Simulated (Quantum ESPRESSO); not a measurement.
## Band extrema and thermoelectric coefficients of MgO2

Aim: where do the bands of MgO2 have their extrema, how heavy are electrons and holes, and what Seebeck coefficient follows?

Main program and level: Quantum ESPRESSO 7.5; DFT PBEsol, scalar-relativistic, plane waves, PseudoDojo stringent norm-conserving pseudopotentials.

### 1. The starting structure

The structure is trigonal, space group R-3m (No. 166). Conventional cell: a = 3.210 Å, b = 3.210 Å, c = 10.482 Å, α = 90.00°, β = 90.00°, γ = 120.00°. Nearest to Mg lie 6 O at 2.11 Å. Nearest to O lie 1 O at 1.49 Å and 3 Mg at 2.11 Å. Farther neighbours and most contacts between anions are not listed.

### 2. A first look on a coarse mesh

A coarse mesh with broad smearing shows cheaply whether there is a gap and how far the cell is from rest. The later settings follow from it.

The input, probe.in:

```
 &control
    calculation='scf',
    prefix='x',
    outdir='./tmp',
    pseudo_dir='./pseudo',
    tprnfor=.true.,
    tstress=.true.,
    verbosity='high',
 /
 &system
    ibrav=0,
    nat=3,
    ntyp=2,
    ecutwfc=92.0,
    occupations='smearing',
    smearing='gaussian',
    degauss=0.01,
 /
 &electrons
    conv_thr=1.0d-07,
    mixing_beta=0.7,
    electron_maxstep=100,
 /
ATOMIC_SPECIES
 Mg     24.3050  Mg.upf
 O      15.9990  O.upf
CELL_PARAMETERS angstrom
     1.604760873    0.926509122    3.493979000
    -1.604760873    0.926509122    3.493979000
     0.000000000   -1.853018244    3.493979000
ATOMIC_POSITIONS crystal
 Mg     0.000000000   0.000000000   0.000000000
 O      0.428786000   0.428786000   0.428786000
 O      0.571214000   0.571214000   0.571214000
K_POINTS automatic
 6 6 6 0 0 0
```

Run with:

```sh
$ OMP_NUM_THREADS=1 mpirun -n 4 pw.x -nk 4 -in probe.in > probe.out
```

Log:

```text
Program PWSCF v.7.5

     This program is part of the open-source Quantum ESPRESSO suite
     for quantum simulation of materials; please cite
         "P. Giannozzi et al., J. Phys.:Condens. Matter 21 395502 (2009);
         "P. Giannozzi et al., J. Phys.:Condens. Matter 29 465901 (2017);
         "P. Giannozzi et al., J. Chem. Phys. 152 154105 (2020);
     in publications or presentations arising from this work. More details at

     Message from routine setup:
     using ibrav=0 with symmetry is DISCOURAGED, use correct ibrav instead

     G-vector sticks info
     --------------------
     sticks:   dense  smooth     PW     G-vecs:    dense   smooth      PW
     Sum        1207    1207    369                25079    25079    4205

     Using Slab Decomposition

     bravais-lattice index     =            0
     lattice parameter (alat)  =       7.4738  a.u.
     unit-cell volume          =     210.3431 (a.u.)^3
     number of atoms/cell      =            3
     number of atomic types    =            2
     number of electrons       =        22.00
     number of Kohn-Sham states=           15
     kinetic-energy cutoff     =      92.0000  Ry
     charge density cutoff     =     368.0000  Ry
     scf convergence threshold =      1.0E-07
     mixing beta               =       0.7000
     number of iterations used =            8  plain     mixing
     Exchange-correlation= PBESOL
                           (   1   4  10   8   0   0   0)

     celldm(1)=   7.473757  celldm(2)=   0.000000  celldm(3)=   0.000000
     celldm(4)=   0.000000  celldm(5)=   0.000000  celldm(6)=   0.000000

     crystal axes: (cart. coord. in units of alat)
               a(1) = (   0.405761   0.234266   0.883446 )
               a(2) = (  -0.405761   0.234266   0.883446 )
               a(3) = (   0.000000  -0.468532   0.883446 )

     reciprocal axes: (cart. coord. in units 2 pi/alat)
               b(1) = (  1.232253  0.711441  0.377310 )
               b(2) = ( -1.232253  0.711441  0.377310 )
               b(3) = (  0.000000 -1.422883  0.377310 )

     PseudoPot. # 1 for Mg read from file:
     ./pseudo/Mg.upf
     Pseudo is Norm-conserving, Zval = 10.0
     Using radial grid of 1510 points,  4 beta functions with:
                l(1) =   0
                l(2) =   0
                l(3) =   1
                l(4) =   1

     PseudoPot. # 2 for O  read from file:
     ./pseudo/O.upf
     Pseudo is Norm-conserving + core correction, Zval =  6.0
     Using radial grid of  936 points,  5 beta functions with:
                l(1) =   0
                l(2) =   0
                l(3) =   1
                l(4) =   1
                l(5) =   2

     atomic species   valence    mass     pseudopotential
     Mg               10.00    24.30500     Mg( 1.00)
     O                 6.00    15.99900     O ( 1.00)

     12 Sym. Ops., with inversion, found

                                    s                        frac. trans.

      isym =  1     identity

 cryst.   s( 1) = (     1          0          0      )
                  (     0          1          0      )
                  (     0          0          1      )

 cart.    s( 1) = (  1.0000000  0.0000000 -0.0000000 )
                  (  0.0000000  1.0000000  0.0000000 )
                  ( -0.0000000  0.0000000  1.0000000 )

      isym =  2     180 deg rotation - cart. axis [1,0,0]

 cryst.   s( 2) = (     0         -1          0      )
                  (    -1          0          0      )
                  (     0          0         -1      )

 cart.    s( 2) = (  1.0000000 -0.0000000  0.0000000 )
                  (  0.0000000 -1.0000000 -0.0000000 )
                  ( -0.0000000 -0.0000000 -1.0000000 )

      isym =  3     120 deg rotation - cryst. axis [0,0,1]

 cryst.   s( 3) = (     0          1          0      )
                  (     0          0          1      )
                  (     1          0          0      )

 cart.    s( 3) = ( -0.5000000 -0.8660254 -0.0000000 )
                  (  0.8660254 -0.5000000  0.0000000 )
                  ( -0.0000000 -0.0000000  1.0000000 )

      isym =  4     120 deg rotation - cryst. axis [0,0,-1]

 cryst.   s( 4) = (     0          0          1      )
                  (     1          0          0      )
                  (     0          1          0      )

 cart.    s( 4) = ( -0.5000000  0.8660254 -0.0000000 )
                  ( -0.8660254 -0.5000000  0.0000000 )
                  (  0.0000000 -0.0000000  1.0000000 )

      isym =  5     180 deg rotation - cryst. axis [0,1,0]

 cryst.   s( 5) = (    -1          0          0      )
[...]
cart.    s( 5) = ( -0.5000000 -0.8660254  0.0000000 )
[...]
isym =  6     180 deg rotation - cryst. axis [1,1,0]

 cryst.   s( 6) = (     0          0         -1      )
[...]
cart.    s( 6) = ( -0.5000000  0.8660254  0.0000000 )
[...]
isym =  7     inversion

 cryst.   s( 7) = (    -1          0          0      )
[...]
cart.    s( 7) = ( -1.0000000 -0.0000000  0.0000000 )
[...]
isym =  8     inv. 180 deg rotation - cart. axis [1,0,0]

 cryst.   s( 8) = (     0          1          0      )
[...]
cart.    s( 8) = ( -1.0000000  0.0000000 -0.0000000 )
[...]
isym =  9     inv. 120 deg rotation - cryst. axis [0,0,1]

 cryst.   s( 9) = (     0         -1          0      )
[...]
cart.    s( 9) = (  0.5000000  0.8660254  0.0000000 )
[...]
isym = 10     inv. 120 deg rotation - cryst. axis [0,0,-1]

 cryst.   s(10) = (     0          0         -1      )
[...]
cart.    s(10) = (  0.5000000 -0.8660254  0.0000000 )
[...]
isym = 11     inv. 180 deg rotation - cryst. axis [0,1,0]

 cryst.   s(11) = (     1          0          0      )
                  (     0          0          1      )
                  (     0          1          0      )

 cart.    s(11) = (  0.5000000  0.8660254 -0.0000000 )
                  (  0.8660254 -0.5000000  0.0000000 )
                  ( -0.0000000 -0.0000000  1.0000000 )

      isym = 12     inv. 180 deg rotation - cryst. axis [1,1,0]

 cryst.   s(12) = (     0          0          1      )
                  (     0          1          0      )
                  (     1          0          0      )

 cart.    s(12) = (  0.5000000 -0.8660254 -0.0000000 )
                  ( -0.8660254 -0.5000000  0.0000000 )
                  (  0.0000000 -0.0000000  1.0000000 )

[...]
k = 0.0000 0.7114-0.0000 (  3145 PWs)   bands (ev):

[...]
k = 0.0000 0.4743 0.0629 (  3134 PWs)   bands (ev):

[...]
k =-0.2054-0.1186 0.3144 (  3128 PWs)   bands (ev):

[...]
k =-0.2054 1.0672 0.0000 (  3131 PWs)   bands (ev):

[...]
k =-0.2054 0.8300 0.0629 (  3132 PWs)   bands (ev):

[...]
k =-0.2054 0.5929 0.1258 (  3141 PWs)   bands (ev):

[...]
k = 0.8215 0.4743-0.3144 (  3127 PWs)   bands (ev):

[...]
k = 0.8215 0.2371-0.2515 (  3134 PWs)   bands (ev):

[...]
k = 0.8215-0.0000-0.1887 (  3132 PWs)   bands (ev):

[...]
occupation numbers
[...]
k = 0.6161 0.3557-0.1887 (  3128 PWs)   bands (ev):

[...]
occupation numbers
[...]
k = 0.0000 0.0000 0.3773 (  3140 PWs)   bands (ev):

[...]
occupation numbers
[...]
k = 0.0000 1.1857 0.0629 (  3132 PWs)   bands (ev):

[...]
occupation numbers
[...]
k = 0.0000 0.9486 0.1258 (  3147 PWs)   bands (ev):

   -66.9214 -33.9042 -33.8981 -33.8788 -14.3653  -9.1711   0.2043   1.4648
     2.2180   4.6489   5.8709   9.5589  14.0403  16.4297  17.4595

     occupation numbers
     1.0000   1.0000   1.0000   1.0000   1.0000   1.0000   1.0000   1.0000
     1.0000   1.0000   1.0000   0.0000   0.0000   0.0000   0.0000

          k = 1.0269 0.5929-0.2515 (  3121 PWs)   bands (ev):

   -66.9225 -33.9077 -33.8816 -33.8752 -14.4378  -9.6031   0.9801   2.0485
     2.3003   5.5149   6.2408   8.9056  12.1524  16.0264  18.4647

     occupation numbers
     1.0000   1.0000   1.0000   1.0000   1.0000   1.0000   1.0000   1.0000
     1.0000   1.0000   1.0000   0.0000   0.0000   0.0000   0.0000

          k = 1.0269 0.3557-0.1887 (  3128 PWs)   bands (ev):

   -66.9217 -33.9051 -33.8924 -33.8796 -14.3666  -9.3364   0.5504   1.7274
     2.0187   4.8072   6.0032   9.3446  13.6553  16.4428  17.4873

     occupation numbers
     1.0000   1.0000   1.0000   1.0000   1.0000   1.0000   1.0000   1.0000
     1.0000   1.0000   1.0000   0.0000   0.0000   0.0000   0.0000

          k = 0.0000 0.0000-0.5660 (  3110 PWs)   bands (ev):

   -66.9230 -33.9095 -33.8733 -33.8733 -14.4639  -9.8212   1.2908   2.4317
     2.4317   6.2700   6.2700   8.4419  11.1472  15.5558  20.3376

     occupation numbers
     1.0000   1.0000   1.0000   1.0000   1.0000   1.0000   1.0000   1.0000
     1.0000   1.0000   1.0000   0.0000   0.0000   0.0000   0.0000

     the Fermi energy is     7.8905 ev

!    total energy              =    -184.65710939 Ry
     estimated scf accuracy    <          2.5E-09 Ry
     smearing contrib. (-TS)   =      -0.00000000 Ry
     internal energy E=F+TS    =    -184.65710939 Ry

     The total energy is F=E-TS. E is the sum of the following terms:
     one-electron contribution =     -98.07977000 Ry
     hartree contribution      =      55.42925616 Ry
     xc contribution           =     -32.10100089 Ry
     ewald contribution        =    -109.90559467 Ry

     convergence has been achieved in   7 iterations

     Forces acting on atoms (cartesian axes, Ry/au):

     atom    1 type  1   force =    -0.00000000    0.00000000   -0.00000000
     atom    2 type  2   force =    -0.00000000    0.00000000    0.01153588
     atom    3 type  2   force =    -0.00000000   -0.00000000   -0.01153588
     The non-local contrib.  to forces
     atom    1 type  1   force =     0.00000000    0.00000000    0.00000000
     atom    2 type  2   force =    -0.00000000    0.00000000    1.03901311
     atom    3 type  2   force =    -0.00000000   -0.00000000   -1.03901311
     The ionic contribution  to forces
     atom    1 type  1   force =     0.00000000   -0.00000000    0.00000000
     atom    2 type  2   force =     0.00000000    0.00000000   -0.95682539
     atom    3 type  2   force =    -0.00000000   -0.00000000    0.95682539
     The local contribution  to forces
     atom    1 type  1   force =    -0.00000000    0.00000000   -0.00000000
     atom    2 type  2   force =    -0.00000000   -0.00000000   -0.02588351
     atom    3 type  2   force =     0.00000000   -0.00000000    0.02588351
     The core correction contribution to forces
     atom    1 type  1   force =     0.00000000    0.00000000    0.00000000
     atom    2 type  2   force =    -0.00000000    0.00000000   -0.04480908
     atom    3 type  2   force =     0.00000000   -0.00000000    0.04480908
     The Hubbard contrib.    to forces
     atom    1 type  1   force =     0.00000000    0.00000000    0.00000000
     atom    2 type  2   force =     0.00000000    0.00000000    0.00000000
     atom    3 type  2   force =     0.00000000    0.00000000    0.00000000
     The SCF correction term to forces
     atom    1 type  1   force =     0.00000000   -0.00000000   -0.00000000
     atom    2 type  2   force =     0.00000000   -0.00000000    0.00004075
     atom    3 type  2   force =    -0.00000000    0.00000000   -0.00004075

     Total force =     0.016314     Total SCF correction =     0.000058

     Computing stress (Cartesian axis) and pressure

          total   stress  (Ry/bohr**3)                   (kbar)     P=      -47.62
  -0.00024884  -0.00000000   0.00000000          -36.61       -0.00        0.00
  -0.00000000  -0.00024884  -0.00000000           -0.00      -36.61       -0.00
   0.00000000   0.00000000  -0.00047338            0.00        0.00      -69.64

     kinetic stress (kbar)  53797.51     -0.00      0.00
                               -0.00  53797.51     -0.00
                                0.00     -0.00  49536.61

     local   stress (kbar)  -9662.55      0.00     -0.00
                                0.00  -9662.55     -0.00
                               -0.00     -0.00  -8782.55

     nonloc. stress (kbar) -24031.08      0.00     -0.00
                                0.00 -24031.08      0.00
                                0.00      0.00 -22316.43

     hartree stress (kbar)  13237.50     -0.00      0.00
                               -0.00  13237.50      0.00
                                0.00      0.00  12289.88

     exc-cor stress (kbar)  -5001.78      0.00     -0.00
                                0.00  -5001.78      0.00
                               -0.00      0.00  -4999.18

     corecor stress (kbar)  -1915.16     -0.00     -0.00
                               -0.00  -1915.16     -0.00
                               -0.00     -0.00  -1856.73

     ewald   stress (kbar) -26461.05      0.00      0.00
                                0.00 -26461.05      0.00
                                0.00      0.00 -23941.24

     hubbard stress (kbar)      0.00      0.00      0.00
                                0.00      0.00      0.00
                                0.00      0.00      0.00

     DFT-D   stress (kbar)      0.00      0.00      0.00
[...]
XDM     stress (kbar)      0.00      0.00      0.00
[...]
dft-nl  stress (kbar)      0.00      0.00      0.00
                                0.00      0.00      0.00
                                0.00      0.00      0.00

     TS-vdW  stress (kbar)      0.00      0.00      0.00
                                0.00      0.00      0.00
                                0.00      0.00      0.00

     MDB     stress (kbar)      0.00      0.00      0.00
                                0.00      0.00      0.00
                                0.00      0.00      0.00

     3D-RISM stress (kbar)      0.00      0.00      0.00
                                0.00      0.00      0.00
                                0.00      0.00      0.00

     Writing all to output data dir ./tmp/x.save/ :
     XML data file, charge density, pseudopotentials, collected wavefunctions

   JOB DONE.
```

It took 5.8 s on 4 MPI ranks of Arm Neoverse V2, shared host; peak memory 0.08 GiB; 23 s of CPU time.

Numbers from this step:

```yaml
free_energy: -2512.3880 eV
energy_per_atom: -837.4627 eV
volume_per_atom: 10.39 Å³
pressure: -4.762 GPa
gap_on_the_ground_state_mesh: 2.172 eV
```

Force by atom:

| atom | x (eV/Å) | y (eV/Å) | z (eV/Å) | size |
| --- | --- | --- | --- | --- |
| Mg1 | 0.000 | 0.000 | 0.000 | 0.000 |
| O2 | 0.000 | 0.000 | 0.297 | 0.297 |
| O3 | 0.000 | 0.000 | -0.297 | 0.297 |

The cell starts stretched (-4.8 GPa), and the mesh shows a gap of 2.17 eV.

(Continued in part 2 of 5.)

[Launcher and loader lines and one remark on files are left out of these logs.]

[Logs are printed without paths, hosts, clocks, repeated set-up lines and the standing remarks that a program may print on its own settings, such as how far it seeks lower states.]

[Hosts, paths, dates, database ids (printed as entryN), source tags and the programs' standing remarks are cut or masked in the printed files.]
